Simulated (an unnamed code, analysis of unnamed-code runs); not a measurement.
**monolayer P with a Pd adatom (hollow): binding, spin and levels**

Question: how strongly does the Pd adatom (hollow) bind to monolayer P, in which spin state, and does it put states into the gap? Model: a cell of 48 host atoms with 1 Pd put in, with vacuum above and below.

Main program and level: unnamed code; plane-wave PAW DFT, PBEsol and LDA; supercells relaxed in a periodic cell with vacuum, the primitive cell and the final single points with the Coulomb interaction cut along the normal.

Report form: the programs' logs are mostly left out.

### 1. The starting structure

The cell holds 49 atoms: 48 P and 1 Pd. Cell: a = 13.140 Å, b = 13.281 Å, c = 36.000 Å, α = 90.0°, β = 90.0°, γ = 90.0°. It derives from P (P monolayer (from Cmce)), repeated 4×3×1. Vacuum lies along c. Nearest the centre at fractional (0.250, 0.498, 0.573): Pd49 at 0.00 Å, P7 at 2.39 Å, P19 at 2.39 Å, P17 at 2.70 Å, P21 at 2.73 Å, P18 at 3.97 Å, P20 at 4.03 Å, P8 at 4.03 Å.

As a file:

```xyz
49
Lattice="13.1404 0.0000 0.0000 0.0000 13.2808 0.0000 0.0000 0.0000 36.0000" Properties=species:S:1:pos:R:3
P     0.0000   -0.0070   19.0583
P     0.0000    0.7213   16.9417
P     1.6425    2.9348   19.0583
P     1.6425    2.2065   16.9417
P     0.0000    4.4199   19.0583
P     0.0000    5.1483   16.9417
P     1.6425    7.3618   19.0583
P     1.6425    6.6334   16.9417
P     0.0000    8.8469   19.0583
P     0.0000    9.5752   16.9417
P     1.6425   11.7887   19.0583
P     1.6425   11.0603   16.9417
P     3.2851   -0.0070   19.0583
P     3.2851    0.7213   16.9417
P     4.9276    2.9348   19.0583
P     4.9276    2.2065   16.9417
P     3.2851    4.4199   19.0583
P     3.2851    5.1483   16.9417
P     4.9276    7.3618   19.0583
P     4.9276    6.6334   16.9417
P     3.2851    8.8469   19.0583
P     3.2851    9.5752   16.9417
P     4.9276   11.7887   19.0583
P     4.9276   11.0603   16.9417
P     6.5702   -0.0070   19.0583
P     6.5702    0.7213   16.9417
P     8.2127    2.9348   19.0583
P     8.2127    2.2065   16.9417
P     6.5702    4.4199   19.0583
P     6.5702    5.1483   16.9417
P     8.2127    7.3618   19.0583
P     8.2127    6.6334   16.9417
P     6.5702    8.8469   19.0583
P     6.5702    9.5752   16.9417
P     8.2127   11.7887   19.0583
P     8.2127   11.0603   16.9417
P     9.8553   -0.0070   19.0583
P     9.8553    0.7213   16.9417
P    11.4978    2.9348   19.0583
P    11.4978    2.2065   16.9417
P     9.8553    4.4199   19.0583
P     9.8553    5.1483   16.9417
P    11.4978    7.3618   19.0583
P    11.4978    6.6334   16.9417
P     9.8553    8.8469   19.0583
P     9.8553    9.5752   16.9417
P    11.4978   11.7887   19.0583
P    11.4978   11.0603   16.9417
Pd    3.2851    6.6169   20.6254
```

The cell's shortest repeat is 13.1 Å.

### 2. The perfect sheet

One layer is cut from the bulk crystal and relaxed, atoms and in-plane cell, with the Coulomb interaction cut along the normal so that the layer doesn't feel its images.

Contents of cell/input.yaml:

```yaml
crystal:
  lattice:
    - [3.3164, 0.0, 0.0]
    - [0.0, 4.3793, 0.0]
    - [0.0, 0.0, 26.130768]
  atoms:
    - { symbol: P, position: [0.0, 0.0, 0.5407712] }
    - { symbol: P, position: [0.0, 0.16136, 0.4592288] }
    - { symbol: P, position: [0.5, 0.66136, 0.5407712] }
    - { symbol: P, position: [0.5, 0.5, 0.4592288] }
  periodic: [true, true, false]
basis:
  ecutwfc: 420
  xc_grid: 2
hamiltonian:
  xc: pbesol
  pseudopotentials: { kind: paw, paw: { folder: soft_1 }, xc_functional: pbe }
kpoints:
  mp_grid: { grid: [10, 8, 1] }
scf:
  occupations: { method: fermi_dirac, width: 0.02 }
  max_iter: 60
relax:
  f_tol: 0.005
  max_steps: 60
  cell: {}
output:
  forces: true
checkpoint:
  write: "../cell.run"
  compress: false
  write_wavefunctions: false
  write_every: 100000
```

Run with:

```console
dft run input.yaml --threads 32 --pin off --max-ram 84787MiB --backend cuda --events-out ev --progress --plain --runs-dir out --max-vram 78GiB
```

The job ended after 4.1 s (1 × NVIDIA GB200 with 32 threads of Arm Neoverse V2, shared host; peak memory 1.1 GiB; 15 s of CPU time).

The in-plane vectors went from 3.316 and 4.379 Å, as in the bulk, to 3.285 and 4.427 Å; the layer is 2.12 Å thick between its outer atoms.

### 3. Does the sheet stay flat and symmetric?

The defect-free supercell is relaxed from atoms displaced by 0.08 Å at random. A buckling or a charge-density wave of the sheet itself would otherwise be counted to the defect.

Contents of pristine.relax/input.yaml:

```yaml
crystal:
  lattice:
    - [13.1403905588, 0.0, 0.0]
    - [0.0, 13.2808144687, 0.0]
    - [0.0, 0.0, 14.0]
  atoms:
    - { symbol: P, position: [0.0, -0.0005284784, 0.5755963851] }
    - { symbol: P, position: [0.0, 0.054315145, 0.4244036149] }
    - { symbol: P, position: [0.125, 0.2209818117, 0.5755963851] }
    - { symbol: P, position: [0.125, 0.1661381883, 0.4244036149] }
[... 38 atom lines left out ...]
    - { symbol: P, position: [0.875, 0.554315145, 0.5755963851] }
    - { symbol: P, position: [0.875, 0.4994715216, 0.4244036149] }
    - { symbol: P, position: [0.75, 0.6661381883, 0.5755963851] }
    - { symbol: P, position: [0.75, 0.7209818117, 0.4244036149] }
    - { symbol: P, position: [0.875, 0.8876484784, 0.5755963851] }
    - { symbol: P, position: [0.875, 0.832804855, 0.4244036149] }
basis:
  ecutwfc: 420
  xc_grid: 2
hamiltonian:
  xc: pbesol
  pseudopotentials: { kind: paw, paw: { folder: soft_1 }, xc_functional: pbe }
kpoints:
  mp_grid: { grid: [2, 2, 1] }
scf:
  occupations: { method: fermi_dirac, width: 0.01 }
  max_iter: 60
output:
  forces: true
relax:
  f_tol: 0.015
  max_steps: 100
  random_displacement: { amplitude: 0.08, seed: 5686 }
```

Run time: 3.4 s. Hardware: 1 × NVIDIA GB200 with 32 threads; peak memory 1.2 GiB; 15 s of CPU time.

At a 2×2×1 Γ-centred mesh the symmetric supercell lies within 1 meV an atom of the primitive cell's dense mesh.

It returns to the energy of the symmetric cell, so the symmetric sheet is kept as the host.

### 4. Band edges against the vacuum level

With the interaction cut along the normal, the potential far from the sheet is the zero of energy, so band edges and defect states of different cells share one scale, as long as a cell has no dipole along the normal.

Contents of host/input.yaml:

```yaml
crystal:
  lattice:
    - [3.2850976397, 0.0, 0.0]
    - [0.0, 4.4269381562, 0.0]
    - [0.0, 0.0, 36.0]
  atoms:
    - { symbol: P, position: [0.0, -0.0015854351, 0.5293985942] }
    - { symbol: P, position: [0.0, 0.1629454351, 0.4706014058] }
    - { symbol: P, position: [0.5, 0.6629454351, 0.5293985942] }
    - { symbol: P, position: [0.5, 0.4984145649, 0.4706014058] }
  periodic: [true, true, false]
basis:
  ecutwfc: 420
  xc_grid: 2
hamiltonian:
  xc: pbesol
  pseudopotentials: { kind: paw, paw: { folder: soft_1 }, xc_functional: pbe }
kpoints:
  mp_grid: { grid: [8, 6, 1] }
  band_path: { path: [VBM, CBM], npoints: 1 }
scf:
  occupations: { method: fixed }
  max_iter: 60
output:
  forces: true
  eigenvalues: true
  write_potential: true
  volumetric_format: npy
```

Run time: 2.6 s. Hardware: 1 × NVIDIA GB200 with 32 threads; peak memory 1.5 GiB; 9.8 s of CPU time.

The band edges were searched for over the zone, on the density of this mesh. The valence top lies 4.93 eV and the conduction bottom 4.25 eV below the vacuum level: a gap of 0.68 eV.

### 5. Relaxing the neutral defect

Atoms start from random displacements, so no symmetry is imposed. The relaxation runs in a plain periodic cell, 21 Å high against 36 Å with the cut-off, with 19 Å between the perfect sheet and its image; that is cheaper, but a defect with a dipole feels the field of its images there. Several total moments are run in turn (0 without spin polarisation, the others held), because an open shell can settle in more than one spin state.

Contents of q0.relax_smeared/input.yaml:

```yaml
crystal:
  lattice:
    - [13.14039056, 0.0, 0.0]
    - [0.0, 13.28081447, 0.0]
    - [0.0, 0.0, 21.0]
  atoms:
    - { symbol: P, position: [0.0, -0.00052848, 0.55039759] }
    - { symbol: P, position: [0.0, 0.05431515, 0.44960241] }
    - { symbol: P, position: [0.125, 0.22098181, 0.55039759] }
    - { symbol: P, position: [0.125, 0.16613819, 0.44960241] }
    - { symbol: P, position: [0.0, 0.33280485, 0.55039759] }
    - { symbol: P, position: [0.0, 0.38764848, 0.44960241] }
    - { symbol: P, position: [0.125, 0.55431515, 0.55039759] }
    - { symbol: P, position: [0.125, 0.49947152, 0.44960241] }
[... 37 atom lines left out ...]
    - { symbol: P, position: [0.75, 0.72098181, 0.44960241] }
    - { symbol: P, position: [0.875, 0.88764848, 0.55039759] }
    - { symbol: P, position: [0.875, 0.83280485, 0.44960241] }
    - { symbol: Pd, position: [0.25, 0.498231, 0.62501771] }
basis:
  ecutwfc: 420
  xc_grid: 2
hamiltonian:
  xc: pbesol
  pseudopotentials: { kind: paw, paw: { folder: soft_1 }, xc_functional: pbe }
kpoints:
  mp_grid: { grid: [2, 2, 1] }
scf:
  occupations: { method: fermi_dirac, width: 0.01 }
  max_iter: 60
output:
  forces: true
relax:
  f_tol: 0.02
  max_steps: 80
  random_displacement: { amplitude: 0.03, seed: 5636 }
```

Elapsed: 7.1 s, on 1 × NVIDIA GB200 with 32 threads; peak memory 1.5 GiB.

In the next tables energies count from the displaced start, and moves from the positions in the input.

The steps of the relaxation:

| step | energy less that of the first step (eV) | largest force component (eV/Å) |
| --- | --- | --- |
| 1 | 0.0000 | 1.6470 |
| 2 | -0.5278 | 1.0990 |
| 3 | -0.8328 | 0.6121 |
| 4 | -0.9246 | 0.6232 |
| 5 | -0.9831 | 0.1329 |
| 6 | -0.9612 | 0.1514 |
| 7 | -0.9903 | 0.0159 |

Relaxation step 6 was tried and not accepted.

The atoms that moved most (Å, from the sites as typed, ahead of the random displacement, the mean shift of all atoms taken out):

| atom | dx | dy | dz | length |
| --- | --- | --- | --- | --- |
| Pd49 | 0.001 | -0.445 | -0.342 | 0.561 |
| P21 | 0.000 | 0.182 | -0.089 | 0.203 |
| P7 | 0.092 | 0.107 | 0.066 | 0.156 |
| P19 | -0.091 | 0.108 | 0.066 | 0.156 |
| P22 | 0.000 | 0.089 | -0.112 | 0.143 |
| P17 | 0.000 | -0.107 | -0.015 | 0.108 |
| P8 | 0.015 | 0.007 | 0.086 | 0.088 |
| P20 | -0.014 | 0.007 | 0.086 | 0.087 |

All neutral relaxations:

| moment (μB) | filling | outcome | structures computed | largest displacement from the input (Å) | added thickness (Å) | time |
| --- | --- | --- | --- | --- | --- | --- |
| 0 | smeared | converged | 7 | 0.56 | 1.34 | 7.1 s |
| 2 | smeared | converged | 8 | 0.56 | 1.30 | 14 s |

With the common shift of the atoms taken out, the largest displacement is 0.56 Å, and the sheet with its defect is 1.34 Å thicker than the perfect one.

The adatom ends 1.16 Å above the sheet's highest atom, with P17 at 2.23 Å, P19 at 2.33 Å, P7 at 2.33 Å and P21 at 3.15 Å nearest.

### 6. Energies and states on the vacuum scale

Single points with the cut-off give energies without the images along the normal, and levels against the vacuum; the images in the plane remain.

The cell differs from the one that the last finished run ended in (c 21.000 → 36.000 Å).

Contents of q0.point.pbesol/input.yaml:

```yaml
crystal:
  lattice:
    - [13.14039056, 0.0, 0.0]
    - [0.0, 13.28081447, 0.0]
    - [0.0, 0.0, 36.0]
  atoms:
    - { symbol: P, position: [-0.00067459, 9.774e-05, 0.52837985] }
    - { symbol: P, position: [-0.00153493, 0.05406726, 0.46956125] }
[... 4 atom lines left out ...]
    - { symbol: P, position: [0.13222337, 0.56242318, 0.53123246] }
    - { symbol: P, position: [0.12633414, 0.50006916, 0.47298885] }
[... 8 atom lines left out ...]
    - { symbol: P, position: [0.25018042, 0.32478993, 0.52897753] }
[... 1 atom line left out ...]
    - { symbol: P, position: [0.36826499, 0.56248004, 0.53122706] }
[... 1 atom line left out ...]
    - { symbol: P, position: [0.2502291, 0.6799099, 0.52693055] }
[... 27 atom lines left out ...]
    - { symbol: Pd, position: [0.25027458, 0.46473878, 0.5634341] }
  periodic: [true, true, false]
basis:
  ecutwfc: 420
  xc_grid: 2
hamiltonian:
  xc: pbesol
  pseudopotentials: { kind: paw, paw: { folder: soft_1 }, xc_functional: pbe }
kpoints:
  mp_grid: { grid: [2, 2, 1] }
scf:
  occupations: { method: fermi_dirac, width: 0.01 }
  max_iter: 60
output:
  forces: true
  eigenvalues: true
  eigenstates: { localisation: true }
  populations: true
checkpoint:
  write: "../q0.point.pbesol.run"
  compress: false
  write_wavefunctions: false
  write_every: 100000
```

Run time: 7.5 s. Hardware: 1 × NVIDIA GB200 with 32 threads; peak memory 4.1 GiB; 69 s of CPU time.

With the cut-off the largest force on the relaxed structure is 0.018 eV/Å, so the structure stays at rest.

States next to the filling edge at the first k-point, on the run's own zero (eigenstates.tsv). The participation number counts the atoms that a state is spread over, of 49; bands count from 0.

| spin | band | energy (eV) | occupation | participation | largest share on | share |
| --- | --- | --- | --- | --- | --- | --- |
| both | 123 | -5.690 | 2.00 | 8.4 | Pd49 | 0.30 |
| both | 124 | -5.317 | 2.00 | 35.3 | P38 | 0.06 |
| both | 125 | -5.257 | 2.00 | 28.3 | Pd49 | 0.10 |
| both | 126 | -5.098 | 2.00 | 35.6 | P1 | 0.04 |
| both | 127 | -4.998 | 2.00 | 23.0 | Pd49 | 0.15 |
| both | 128 | -4.886 | 2.00 | 47.5 | Pd49 | 0.03 |
| both | 129 | -4.200 | 0.00 | 47.8 | Pd49 | 0.04 |
| both | 130 | -3.796 | 0.00 | 40.1 | Pd49 | 0.04 |
| both | 131 | -3.700 | 0.00 | 39.9 | P18 | 0.05 |
| both | 132 | -3.687 | 0.00 | 41.0 | P20 | 0.04 |
| both | 133 | -3.644 | 0.00 | 41.0 | P21 | 0.04 |

Under PBEsol at the first k-point of a 2×2×1 Γ-centred mesh, the highest filled state is spread over 48 of 49 atoms, and the lowest empty one, 0.69 eV above it, is spread over 48 of 49 atoms.

Löwdin populations of the atoms near the centre, and their excess over far atoms of the same element, which can also hold differences between inequivalent host sites (the log counts sites from 0):

| atom | distance from the centre (Å) | electrons | excess |
| --- | --- | --- | --- |
| Pd49 | 0.56 | 17.368 | - |
| P7 | 2.32 | 5.003 | 0.092 |
| P19 | 2.32 | 5.003 | 0.092 |
| P17 | 2.79 | 5.006 | 0.095 |
| P21 | 2.93 | 4.911 | 0.000 |
| P8 | 3.95 | 4.925 | 0.013 |
| P20 | 3.95 | 4.925 | 0.013 |
| P18 | 3.96 | 4.922 | 0.011 |

Formation energy from total energies, with Pd (fcc) as references:

| total moment (μB) | formation energy (eV) |
| --- | --- |
| 0 | 0.27 |
| 2 | 1.07 |

### 7. The same structures under LDA

LDA on the structures relaxed with PBEsol shows how much of the energy belongs to the functional at a fixed structure; lattice and atoms are not at rest under it.

q0.point.lda/input.yaml, as its differences from q0.point.pbesol/input.yaml of step 6:

```diff
@@ -24,3 +24,3 @@
 hamiltonian:
-  xc: pbesol
+  xc: lda
   pseudopotentials: { kind: paw, paw: { folder: soft_1 }, xc_functional: pbe }
@@ -34,6 +34,4 @@
   eigenvalues: true
-  eigenstates: { localisation: true }
-  populations: true
 checkpoint:
-  write: "../q0.point.pbesol.run"
+  write: "../q0.point.lda.run"
   compress: false
```

Elapsed: 4.6 s, on 1 × NVIDIA GB200 with 32 threads; peak memory 2.2 GiB.

Formation energy from total energies, with Pd (fcc) as references:

| total moment (μB) | formation energy (eV) |
| --- | --- |
| 0 | 0.31 |
| 2 | 1.11 |

Against PBEsol the formation energy goes from 0.27 to 0.31 eV.

### 8. What came out

| Quantity | Value |
| --- | --- |
| valence top of the perfect sheet below vacuum | 4.93 eV |
| gap of the perfect sheet (PBEsol) | 0.68 eV |
| largest displacement, common shift taken out | 0.56 Å |
| height of the adatom over the sheet's highest atom | 1.16 Å |
| shortest bond of the adatom | P 2.23 Å |
| formation energy, elements as references (PBEsol) | 0.27 eV |
| formation energy, elements as references (LDA) | 0.31 eV |
| moment of the lowest state among those obtained | 0 μB |
| levels over 0.1 eV inside the gap, on about a quarter of the atoms or fewer | 0 |

What this shows: Under PBEsol the neutral adatom costs 0.27 eV against the perfect sheet and the elements' reference phases, lowest with the moment held at 0 μB; the state with 2 μB lies 0.80 eV higher. A positive value against the bulk element means that adatoms would rather gather into the element's own phase than spread over the sheet. At the first k-point no level inside the gap and clear of its edges is confined to about a quarter of the atoms or fewer. Across PBEsol and LDA the formation energy spans 0.04 eV on one structure. What this leaves open: the images lie 13.1 Å apart in the plane; semilocal functionals make the gap too small and spread bound carriers; Kohn–Sham levels are not transition levels, and excitons, strong in sheets, are left out; a free-standing sheet, no substrate.

[Logs are printed without paths, hosts, clocks, repeated set-up lines and the standing remarks that a program may print on its own settings, such as how far it seeks lower states.]

[Hosts, paths, dates, database ids (printed as entryN), source tags and the programs' standing remarks are cut or masked in the printed files.]

[Maps of the electrostatic potential energy from the unnamed code leave out the sawtooth potential of an applied field or a dipole correction, so their vacuum need not be flat.]
